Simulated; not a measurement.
# Preparing AcCl3 (P6_3/m) as a host crystal

Aim: the runs on the perfect crystal AcCl3 (P6_3/m) that a defect calculation needs first.

Program: an electronic-structure code. Level of theory: plane-wave PAW DFT, PBEsol; single point of the host's primitive cell on a dense mesh, in the first sound run; inputs show where later runs differ. Results are calculated unless marked as measured.

Report form: the programs' logs are mostly left out.

**1. Starting point**

Symmetry: P6_3/m, No. 176, hexagonal system. The conventional cell has a = 7.604 Å, b = 7.604 Å, c = 4.497 Å, α = 90.00°, β = 90.00°, γ = 120.00°. Nearest to Ac lie 9 Cl at 3.00 to 3.01 Å. Cl has 3 Ac at 3.00 to 3.01 Å nearest. Farther neighbours and most contacts between anions are not listed.

**2. Primitive cell on a dense mesh**

A dense mesh gives the host's converged energy, against which the supercell's sampling is tested.

File dense/input.yaml:

```yaml
crystal:
  lattice:
    - [7.6036447171, 2.85e-08, 0.0]
    - [-3.8018223833, 6.5849494721, 0.0]
    - [0.0, 0.0, 4.4970231466]
  atoms:
    - { symbol: Ac, position: [0.6666666667, 0.3333333333, 0.75] }
    - { symbol: Ac, position: [0.3333333333, 0.6666666667, 0.25] }
    - { symbol: Cl, position: [0.6105440348, 0.6967917353, 0.75] }
    - { symbol: Cl, position: [0.9137522995, 0.6105440348, 0.25] }
    - { symbol: Cl, position: [0.3894559652, 0.3032082647, 0.25] }
    - { symbol: Cl, position: [0.0862477005, 0.3894559652, 0.75] }
    - { symbol: Cl, position: [0.3032082647, 0.9137522995, 0.75] }
    - { symbol: Cl, position: [0.6967917353, 0.0862477005, 0.25] }
basis:
  ecutwfc: 420
  xc_grid: 2
hamiltonian:
  xc: pbesol
kpoints:
  mp_grid: { grid: [4, 4, 6] }
scf:
  occupations: { method: fermi_dirac, width: 0.01 }
  max_iter: 80
```

Started as:

```console
dft run input.yaml --threads 4 --pin off --max-ram 7536MiB --backend cpu --events-out ev --progress --plain --runs-dir out
```

Run time: 3 s. Hardware: 4 threads of Arm Neoverse V2, shared host; peak memory 0.96 GiB.

**3. Self-consistent run**

This step: plane-wave PAW DFT, PBEsol; single point of the defect-free supercell, a test of its k-points.

System of this step: AcCl3 (P6_3/m). The cell holds 48 atoms: 12 Ac and 36 Cl. Cell: a = 13.170 Å, b = 13.170 Å, c = 8.994 Å, α = 90.0°, β = 90.0°, γ = 120.0°.

File pristine.sampling/input.yaml:

```yaml
crystal:
  lattice:
    - [11.405467051, 6.5849495292, 0.0]
    - [-11.4054671004, 6.5849494436, 0.0]
    - [0.0, 0.0, 8.9940462931]
  atoms:
    - { symbol: Ac, position: [0.0, 0.3333333333, 0.375] }
    - { symbol: Ac, position: [0.3333333333, 0.0, 0.375] }
    - { symbol: Ac, position: [0.6666666667, 0.6666666666, 0.375] }
    - { symbol: Ac, position: [0.0, 0.6666666667, 0.125] }
    - { symbol: Ac, position: [0.3333333333, 0.3333333334, 0.125] }
    - { symbol: Ac, position: [0.6666666667, 0.0, 0.125] }
    - { symbol: Cl, position: [0.1024452567, 0.5943464786, 0.375] }
    - { symbol: Cl, position: [0.4357785901, 0.2610131452, 0.375] }
[... 36 atom lines left out ...]
    - { symbol: Cl, position: [0.7389868548, 0.1747654448, 0.875] }
    - { symbol: Cl, position: [0.2610131452, 0.8252345552, 0.625] }
    - { symbol: Cl, position: [0.5943464786, 0.4919012218, 0.625] }
    - { symbol: Cl, position: [0.9276798119, 0.1585678885, 0.625] }
basis:
  ecutwfc: 420
  xc_grid: 2
hamiltonian:
  xc: pbesol
kpoints:
  mp_grid: { grid: [1, 1, 1], shift: [0.25, 0.25, 0.25] }
scf:
  occupations: { method: fermi_dirac, width: 0.01 }
  max_iter: 80
```

Wall time 15 s (4 threads); peak memory 3.4 GiB.

This step gave:

* energy over dense mesh: 2.58e-6 eV/atom

**4. Defect free supercell relaxed from its symmetric sites**

This cell, the one that will hold the defects, is built from the relaxed host. Its coarser k-points can move the atoms a little, so it is relaxed from the symmetric sites, as the reference for the test of stability.

This step: plane-wave PAW DFT, PBEsol; relaxation of the defect-free supercell from its symmetric sites.

pristine.symmetric/input.yaml, as its differences from pristine.sampling/input.yaml of step 3:

```diff
@@ -64 +64,12 @@
   max_iter: 80
+output:
+  forces: true
+relax:
+  f_tol: 0.01
+  max_steps: 60
+  escape_saddle: false
+checkpoint:
+  write: "../pristine.symmetric.run"
+  compress: false
+  write_wavefunctions: false
+  write_every: 100000
```

Wall time 17 s (4 threads); peak memory 3.4 GiB.

No atom moved by 0.005 Å in the relaxation.

**5. Defect free supercell relaxed from displaced atoms**

This step: plane-wave PAW DFT, PBEsol; relaxation of the defect-free supercell from random displacements, a test of the host's stability.

pristine.rattled/input.yaml, as its differences from pristine.symmetric/input.yaml of step 4:

```diff
@@ -68,6 +68,6 @@
   f_tol: 0.01
-  max_steps: 60
-  escape_saddle: false
+  max_steps: 120
+  random_displacement: { amplitude: 0.08, seed: 761 }
 checkpoint:
-  write: "../pristine.symmetric.run"
+  write: "../pristine.rattled.run"
   compress: false
```

Wall time 80 s (4 threads); peak memory 3.4 GiB.

Step by step:

```csv
step,energy less that of the first step (eV),largest force component (eV/Å)
1,0.0000,0.8610
2,-0.2353,1.2243
3,-0.7954,0.0196
4,-0.7954,0.0196
5,-0.7963,0.0018
```

The relaxation ends 17 meV an atom lower than the displaced start, with a largest force component of 0.0018 eV/Å.

**6. Results**

- supercell relaxed in its symmetry less the displaced and relaxed one: 0.000 eV
- energy an atom at one point at (¼, ¼, ¼) less that on the dense mesh: 0.000 eV

**Reading.** Step 5: The energy fell by 0.796 eV from the randomly displaced start; the atoms end within 0.005 Å of the sites as typed, once the mean shift is taken out. The displaced cell ends within 0.01 eV of the symmetric one relaxed in its symmetry, so no lower structure shows in this supercell. All at zero temperature.

[Logs are printed without paths, hosts, clocks, repeated set-up lines and the standing remarks that a program may print on its own settings, such as how far it seeks lower states.]

[Hosts, paths, dates, database ids (printed as entryN), source tags and the programs' standing remarks are cut or masked in the printed files.]

[Runs of the host that timed out are not shown.]

[For some hosts the program warned that the k-mesh of the response run may be too coarse for force constants and the static dielectric constant; such warnings are not always shown.]
